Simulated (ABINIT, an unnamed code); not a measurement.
# SrClF (P4/nmm): one start, several treatments of the self-energy

Aim: compare treatments of exchange, screening and correlation for the gap of SrClF (P4/nmm).

Program: ABINIT 10.8.3. Level of theory: LDA and many-body steps on it, plane waves. Results are calculated unless marked as measured.

### 1. The starting structure

The structure is tetragonal, space group P4/nmm (No. 129). Conventional cell: a = 4.126 Å, b = 4.126 Å, c = 6.958 Å, α = 90.00°, β = 90.00°, γ = 90.00°. Nearest to Sr lie 4 F at 2.49 Å and 6 Cl at 3.07 to 3.89 Å. Nearest to Cl lie 6 Sr at 3.07 to 3.89 Å. F has 4 Sr at 2.49 Å nearest. Farther neighbours and most contacts between anions are not listed.

The cell and positions come from the Crystallography Open Database and are kept as given unless a step says otherwise.

### 2. Empty states on the mesh, 4×4×2 mesh, 320 bands

This step: ABINIT 10.8.3; DFT, LDA, plane waves, norm-conserving pseudopotentials.

The sums over transitions need many empty states on a uniform mesh; this step solves for them.

Contents of run.abi:

```
acell 3*1.0 Angstrom
rprim 
  4.125900000000 0.000000000000 0.000000000000
  0.000000000000 4.125900000000 0.000000000000
  0.000000000000 0.000000000000 6.957900000000
ntypat 3
znucl 38 17 9
natom 6
typat 1 1 2 2 3 3
xred 
  0.500000000000 0.000000000000 0.201500000000
  0.000000000000 0.500000000000 0.798500000000
  0.500000000000 0.000000000000 0.642900000000
  0.000000000000 0.500000000000 0.357100000000
  0.000000000000 0.000000000000 0.000000000000
  0.500000000000 0.500000000000 0.000000000000
pp_dirpath "pseudos"
pseudos "Sr.upf, Cl.upf, F.upf"
ecut 36
ngkpt 4 4 2
nshiftk 1
shiftk 0 0 0
kptopt 1
chksymbreak 0
iscf -2
irdden 1
istwfk *1
nband 320
nbdbuf 28
tolwfr 1e-09
nstep 60
prtvol 0
indata_prefix "in"
outdata_prefix "out"
tmpdata_prefix "tmp"
```

Launch:

```bash
$ OMP_NUM_THREADS=1 mpirun -n 4 abinit run.abi > log
```

Numbers of over 12 decimals in the logs are rounded to 6 here.

Log:

```text
.Version 10.8.3 of ABINIT. v10.8.2 released Aug 2026.

 Symmetries : space group P4/n m m (#129); Bravais tP (primitive tetrag.)
[... echo of the input left out ...]
== DATASET  1 ==================================================================
-   mpi_nproc: 4, omp_nthreads: 1 (-1 if OMP is not activated)

--- !DatasetInfo
iteration_state: {dtset: 1, }
dimensions: {natom: 6, nkpt: 12, mband: 320, nsppol: 1, nspinor: 1, nspden: 1, mpw: 8295, }
cutoff_energies: {ecut:  36.0, pawecutdg:  -1.0, }
[...]
3.58183    3.58580    3.59926    3.61761    3.61761    3.61794    3.64021    3.67809
   3.70398    3.70407    3.70667    3.71892    3.72968    3.73715    3.74377    3.75721
 prteigrs : prtvol=0 or 1, do not print more k-points.

== END DATASET(S) ==============================================================
================================================================================

 -outvars: echo values of variables after computation  --------
            nband         320
             nkpt          12
          spgroup         129
 [... the other variables as echoed above ...]

 Calculation completed.
```

Elapsed: 8.9 min, on 4 MPI ranks of Arm Neoverse V1, shared host; peak memory 0.81 GiB; 36 min of CPU time.

Numbers from this step:

| Quantity | Value |
| --- | --- |
| gap | 5.614 eV |
| k of the valence top | 0, 0, 0 |
| k of the conduction bottom | 0, 0, 0 |
| least direct gap | 5.614 eV |
| k points computed | 12 |
| lowest point of the top converged band, above the valence top | 91.2569 eV |

On this mesh the gap is 5.614 eV.

The density comes from a self-consistent run that is not shown.

### 3. Screening, 4×4×2 mesh, 133 bands, screening to 141.5 eV

The RPA dielectric matrix is built and inverted for each q.

This step: RPA screening on LDA, plane waves, norm-conserving pseudopotentials.

run.abi: that of step 2 with these lines changed.

```diff
@@ -24,10 +24,11 @@
 chksymbreak 0
-iscf -2
-irdden 1
 istwfk *1
-nband 320
-nbdbuf 28
-tolwfr 1e-09
-nstep 60
-prtvol 0
+occopt 1
+irdwfk 1
+optdriver 3
+nband 133
+ecuteps 5.2
+inclvkb 2
+awtr 1
+symchi 1
 indata_prefix "in"
```

Log:

```text
.Version 10.8.3 of ABINIT. v10.8.2 released Aug 2026.

 Symmetries : space group P4/n m m (#129); Bravais tP (primitive tetrag.)
[... echo of the input left out ...]
== DATASET  1 ==================================================================
-   mpi_nproc: 4, omp_nthreads: 1 (-1 if OMP is not activated)

--- !DatasetInfo
iteration_state: {dtset: 1, }
dimensions: {natom: 6, nkpt: 12, mband: 133, nsppol: 1, nspinor: 1, nspden: 1, mpw: 8295, }
cutoff_energies: {ecut:  36.0, pawecutdg:  -1.0, }
electrons: {nelect:   4.80000000E+01, charge:   0.00000000E+00, occopt:   1.00000000E+00, tsmear:   1.00000000E-02, }

 SCREENING: Calculation of the susceptibility and dielectric matrices

 Based on a program developped by R.W. Godby, V. Olevano, G. Onida, and L. Reining.
 Incorporated in ABINIT by V. Olevano, G.-M. Rignanese, and M. Torrent.
.Using double precision arithmetic ; gwpc =  8

[... cell and pseudopotentials left out ...]
--------------------------------------------------------------------------------

 ==== K-mesh for the wavefunctions ====
 Number of points in the irreducible wedge :    12
[... list of points left out ...]
 Together with 16 symmetry operations and time-reversal symmetry
 yields    32 points in the full Brillouin Zone.

 ==== Q-mesh for the screening function ====
 Number of points in the irreducible wedge :    12
[... list of points left out ...]
 Together with 16 symmetry operations and time-reversal symmetry
 yields    32 points in the full Brillouin Zone.

 setmesh: FFT mesh size selected  =    30x   30x   50
          total number of points  =        45000

 vcoul_init : cutoff-mode = AUXILIARY_FUNCTION
 q-points for optical limit:   1
     1)      0.000010    0.000020    0.000030

- screening: taking advantage of time-reversal symmetry
- Maximum band index for partially occupied states nbvw = 24
- Remaining bands to be divided among processors   nbcw = 109
- Number of bands treated by each node ~27

 Number of electrons calculated from density =   48.0000; Expected =   48.0000
 average of density, n =  0.060052
 r_s =    1.5841
 omega_plasma =   23.6385 [eV]

 calculating chi0 at frequencies [eV] :
  1    0.000000E+00    0.000000E+00
  2    0.000000E+00    2.363851E+01

--------------------------------------------------------------------------------
  q-point number  1        q = ( 0.000000, 0.000000, 0.000000) [r.l.u.]
--------------------------------------------------------------------------------
[... chi0 elements left out ...]
 For q-point:  0.000010 0.000020 0.000030
  dielectric constant =   2.8507
  dielectric constant without local fields =   3.2595

  Average fulfillment of the sum rule on Im[epsilon] for q-point    1 :     60.80  [%]
[... wings left out ...]
  q-point number  2        q = ( 0.250000, 0.000000, 0.000000) [r.l.u.]
--------------------------------------------------------------------------------
[... chi0 elements left out ...]
  Average fulfillment of the sum rule on Im[epsilon] for q-point    2 :     68.77  [%]

 [... 10 further q-points ...]
```

The job ended after 4 min (4 MPI ranks; peak memory 2.5 GiB).

This step gave:

```yaml
eps_infinity_with_local_fields_on_this_mesh_along_the_program_s_q_direction: 2.851
the_same_without_local_fields: 3.260
plasma_frequency: 23.64 eV
plane_waves_in_the_screening_matrix: 437
```

Local fields lower ε∞ by 13 %. On a Γ-centred mesh this coarse the value itself is usually too large, while a short band sum pulls it down.

### 4. G0W0, Godby-Needs plasmon pole

The self-energy is evaluated for the states that the input lists, and the levels follow from it, in one-shot runs by the linearised quasiparticle equation.

This step: G0W0 on LDA, plane waves, norm-conserving pseudopotentials.

run.abi: that of step 3 with these lines changed.

```diff
@@ -27,8 +27,15 @@
 irdwfk 1
-optdriver 3
+optdriver 4
 nband 133
+gwcalctyp 0
+ecutsigx 36
+symsigma 1
+nkptgw 1
+kptgw 
+  0.0000000000 0.0000000000 0.0000000000
+bdgw 
+  23 26
 ecuteps 5.2
-inclvkb 2
-awtr 1
-symchi 1
+irdscr 1
+ppmodel 1
 indata_prefix "in"
```

Log:

```text
.Version 10.8.3 of ABINIT. v10.8.2 released Aug 2026.

 Symmetries : space group P4/n m m (#129); Bravais tP (primitive tetrag.)
[... echo of the input left out ...]
== DATASET  1 ==================================================================
-   mpi_nproc: 4, omp_nthreads: 1 (-1 if OMP is not activated)

--- !DatasetInfo
iteration_state: {dtset: 1, }
dimensions: {natom: 6, nkpt: 12, mband: 133, nsppol: 1, nspinor: 1, nspden: 1, mpw: 8295, }
cutoff_energies: {ecut:  36.0, pawecutdg:  -1.0, }
electrons: {nelect:   4.80000000E+01, charge:   0.00000000E+00, occopt:   1.00000000E+00, tsmear:   1.00000000E-02, }

 SIGMA: Calculation of the GW corrections

 Based on a program developped by R.W. Godby, V. Olevano, G. Onida, and L. Reining.
 Incorporated in ABINIT by V. Olevano, G.-M. Rignanese, and M. Torrent.
.Using double precision arithmetic ; gwpc =  8

[... cell and pseudopotentials left out ...]
--------------------------------------------------------------------------------

 ==== K-mesh for the wavefunctions ====
 Number of points in the irreducible wedge :    12
[... list of points left out ...]
 Together with 16 symmetry operations and time-reversal symmetry
 yields    32 points in the full Brillouin Zone.

 ==== Q-mesh for screening function ====
 Number of points in the irreducible wedge :    12
[... list of points left out ...]
 Together with 16 symmetry operations and time-reversal symmetry
 yields    32 points in the full Brillouin Zone.

 vcoul_init : cutoff-mode = AUXILIARY_FUNCTION
 q-points for optical limit:   1
     1)      0.000010    0.000020    0.000030
 setmesh: FFT mesh size selected  =    48x   48x   75
          total number of points  =       172800

 Number of electrons calculated from density =   48.0000; Expected =   48.0000
 average of density, n =  0.060052
 r_s =    1.5841
 omega_plasma =   23.6385 [eV]

 === KS Band Gaps ===
  >>>> For spin  1
   Minimum direct gap =   5.6138 [eV], located at k-point      :   0.0000  0.0000  0.0000
   Fundamental gap    =   5.6138 [eV], Top of valence bands at :   0.0000  0.0000  0.0000
                                       Bottom of conduction at :   0.0000  0.0000  0.0000
 SIGMA fundamental parameters:
 PLASMON POLE MODEL  1
 number of plane-waves for SigmaX                 8295
 number of plane-waves for SigmaC and W            437
 number of plane-waves for wavefunctions          8295
 number of bands                                   133
 number of independent spin polarizations            1
 number of spinorial components                      1
 number of k-points in IBZ                          12
 number of q-points in IBZ                          12
 number of symmetry operations                      16
 number of k-points in BZ                           32
 number of q-points in BZ                           32
 number of frequencies for dSigma/dE                 9
 frequency step for dSigma/dE [eV]                0.25
 number of omega for Sigma on real axis              0
 max omega for Sigma on real axis  [eV]           0.00
 zcut for avoiding poles [eV]                     0.10

 EPSILON^-1 parameters (SCR file):
 dimension of the eps^-1 matrix on file            437
 dimension of the eps^-1 matrix used               437
 number of plane-waves for wavefunctions          8295
 number of bands                                   133
 number of q-points in IBZ                          12
 number of frequencies                               2
 number of real frequencies                          1
 number of imag frequencies                          1

 matrix elements of self-energy operator (all in [eV])

 Perturbative Calculation

--- !SelfEnergy_ee
iteration_state: {dtset: 1, }
kpoint     : [   0.000,    0.000,    0.000, ]
spin       : 1
KS_gap     :    5.614
QP_gap     :    8.786
Delta_QP_KS:    3.172
data: !SigmaeeData |
     Band     E0 <VxcDFT>   SigX SigC(E0)      Z dSigC/dE  Sig(E)    E-E0       E
       23   2.589 -14.696 -19.172   2.559   0.819  -0.221 -16.266  -1.570   1.019
       24   2.589 -14.696 -19.172   2.559   0.819  -0.221 -16.266  -1.570   1.019
       25   8.203  -9.633  -4.648  -3.135   0.866  -0.155  -8.032   1.602   9.804
       26   8.355 -10.055  -5.068  -3.342   0.861  -0.161  -8.638   1.417   9.772

== END DATASET(S) ==============================================================
================================================================================

 -outvars: echo values of variables after computation  --------
           etotal      0.0000000000E+00
            nband         133
             nkpt          12
          spgroup         129
 [... the other variables as echoed above ...]

 Calculation completed.
```

Run time: 20 s. Hardware: 4 MPI ranks; peak memory 2.1 GiB; 79 s of CPU time.

Numbers from this step:

```
G0W0 gap on the points computed              : 8.753 eV
starting gap on the mesh                     : 5.614 eV
k of the valence top                         : 0, 0, 0
k of the conduction bottom                   : 0, 0, 0
Z at the valence top                         : 0.819
Z at the conduction bottom                   : 0.861
least direct G0W0 gap on the computed points : 8.753 eV
```

The gap on the mesh goes from 5.61 eV to 8.75 eV, a correction of +3.14 eV.

### 5. G0W0, Engel-Farid plasmon pole

run.abi: that of step 4 with these lines changed.

```diff
@@ -39,3 +39,3 @@
 irdscr 1
-ppmodel 1
+ppmodel 4
 indata_prefix "in"
```

Log:

```text
.Version 10.8.3 of ABINIT. v10.8.2 released Aug 2026.

 Symmetries : space group P4/n m m (#129); Bravais tP (primitive tetrag.)
[... echo of the input left out ...]
== DATASET  1 ==================================================================
-   mpi_nproc: 4, omp_nthreads: 1 (-1 if OMP is not activated)

--- !DatasetInfo
iteration_state: {dtset: 1, }
dimensions: {natom: 6, nkpt: 12, mband: 133, nsppol: 1, nspinor: 1, nspden: 1, mpw: 8295, }
cutoff_energies: {ecut:  36.0, pawecutdg:  -1.0, }
electrons: {nelect:   4.80000000E+01, charge:   0.00000000E+00, occopt:   1.00000000E+00, tsmear:   1.00000000E-02, }

 SIGMA: Calculation of the GW corrections

 Based on a program developped by R.W. Godby, V. Olevano, G. Onida, and L. Reining.
 Incorporated in ABINIT by V. Olevano, G.-M. Rignanese, and M. Torrent.
.Using double precision arithmetic ; gwpc =  8

[... cell and pseudopotentials left out ...]
--------------------------------------------------------------------------------

 ==== K-mesh for the wavefunctions ====
 Number of points in the irreducible wedge :    12
[... list of points left out ...]
 Together with 16 symmetry operations and time-reversal symmetry
 yields    32 points in the full Brillouin Zone.

 ==== Q-mesh for screening function ====
 Number of points in the irreducible wedge :    12
[... list of points left out ...]
 Together with 16 symmetry operations and time-reversal symmetry
 yields    32 points in the full Brillouin Zone.

 vcoul_init : cutoff-mode = AUXILIARY_FUNCTION
 q-points for optical limit:   1
     1)      0.000010    0.000020    0.000030
 setmesh: FFT mesh size selected  =    48x   48x   75
          total number of points  =       172800

 Number of electrons calculated from density =   48.0000; Expected =   48.0000
[...]
number of k-points in IBZ                          12
 number of q-points in IBZ                          12
 number of symmetry operations                      16
 number of k-points in BZ                           32
 number of q-points in BZ                           32
 number of frequencies for dSigma/dE                 9
 frequency step for dSigma/dE [eV]                0.25
 number of omega for Sigma on real axis              0
 max omega for Sigma on real axis  [eV]           0.00
 zcut for avoiding poles [eV]                     0.10

 EPSILON^-1 parameters (SCR file):
 dimension of the eps^-1 matrix on file            437
 dimension of the eps^-1 matrix used               437
 number of plane-waves for wavefunctions          8295
 number of bands                                   133
 number of q-points in IBZ                          12
 number of frequencies                               2
 number of real frequencies                          1
 number of imag frequencies                          1

 matrix elements of self-energy operator (all in [eV])

 Perturbative Calculation

--- !SelfEnergy_ee
iteration_state: {dtset: 1, }
kpoint     : [   0.000,    0.000,    0.000, ]
spin       : 1
KS_gap     :    5.614
QP_gap     :    8.836
Delta_QP_KS:    3.223
data: !SigmaeeData |
     Band     E0 <VxcDFT>   SigX SigC(E0)      Z dSigC/dE  Sig(E)    E-E0       E
       23   2.589 -14.696 -19.172   2.446   0.822  -0.216 -16.366  -1.670   0.919
       24   2.589 -14.696 -19.172   2.446   0.822  -0.216 -16.366  -1.670   0.919
       25   8.203  -9.633  -4.648  -3.209   0.874  -0.144  -8.081   1.553   9.755
       26   8.355 -10.055  -5.068  -3.446   0.871  -0.148  -8.713   1.342   9.697

== END DATASET(S) ==============================================================
================================================================================

 -outvars: echo values of variables after computation  --------
           etotal      0.0000000000E+00
            nband         133
             nkpt          12
          spgroup         129
 [... the other variables as echoed above ...]

 Calculation completed.
```

Run time: 15 s. Hardware: 4 MPI ranks; peak memory 1.5 GiB; 60 s of CPU time.

Numbers from this step:

- G0W0 gap on the points computed: 8.778 eV
- starting gap on the mesh: 5.614 eV
- k of the valence top: 0, 0, 0
- k of the conduction bottom: 0, 0, 0
- Z at the valence top: 0.822
- Z at the conduction bottom: 0.871
- least direct G0W0 gap on the computed points: 8.778 eV

Against G0W0 in ABINIT (4×4×2 mesh, 133 bands, screening to 141.5 eV, Godby-Needs plasmon pole), the gap moves by +0.025 eV.

### 6. G0W0, Hybertsen-Louie plasmon pole

run.abi: that of step 5 with these lines changed.

```diff
@@ -39,3 +39,3 @@
 irdscr 1
-ppmodel 4
+ppmodel 2
 indata_prefix "in"
```

Log:

```text
.Version 10.8.3 of ABINIT. v10.8.2 released Aug 2026.

 Symmetries : space group P4/n m m (#129); Bravais tP (primitive tetrag.)
[... echo of the input left out ...]
== DATASET  1 ==================================================================
-   mpi_nproc: 4, omp_nthreads: 1 (-1 if OMP is not activated)

--- !DatasetInfo
iteration_state: {dtset: 1, }
dimensions: {natom: 6, nkpt: 12, mband: 133, nsppol: 1, nspinor: 1, nspden: 1, mpw: 8295, }
cutoff_energies: {ecut:  36.0, pawecutdg:  -1.0, }
[...]
24   2.589 -14.696 -19.172   2.324   0.858  -0.165 -16.543  -1.847   0.742
       25   8.203  -9.633  -4.648  -3.286   0.895  -0.118  -8.113   1.520   9.723
       26   8.355 -10.055  -5.068  -3.523   0.890  -0.123  -8.752   1.303   9.658

== END DATASET(S) ==============================================================
================================================================================

 -outvars: echo values of variables after computation  --------
           etotal      0.0000000000E+00
            nband         133
             nkpt          12
          spgroup         129
 [... the other variables as echoed above ...]

 Calculation completed.
```

Elapsed: 20 s, on 4 MPI ranks; peak memory 2.1 GiB; 78 s of CPU time.

This step gave:

| Quantity | Value |
| --- | --- |
| G0W0 gap on the points computed | 8.916 eV |
| starting gap on the mesh | 5.614 eV |
| k of the valence top | 0, 0, 0 |
| k of the conduction bottom | 0, 0, 0 |
| least direct G0W0 gap on the computed points | 8.916 eV |

Against G0W0 in ABINIT (4×4×2 mesh, 133 bands, screening to 141.5 eV, Godby-Needs plasmon pole), the gap moves by +0.163 eV.

(Continued in part 2 of 2.)

[Paths, hosts, dates, memory and timing lines, banners, echoed tables and standing remarks are left out of the program output.]

[Logs are printed without paths, hosts, clocks, repeated set-up lines and the standing remarks that a program may print on its own settings, such as how far it seeks lower states.]

[Runs of the session that timed out or met a known fault of the program may be left out.]

[Hosts, paths, dates, database ids (printed as entryN), source tags and the programs' standing remarks are cut or masked in the printed files.]

[G0W0 gaps are taken among the corrected bands and points alone; a level outside them can change the order at an edge.]

[Where the unnamed code stands beside ABINIT at settings called matched, ABINIT's density can come from a denser mesh and the files from another edition; pairs whose starting gaps differed by over 0.03 eV were left out, so agreement reads better than it is.]
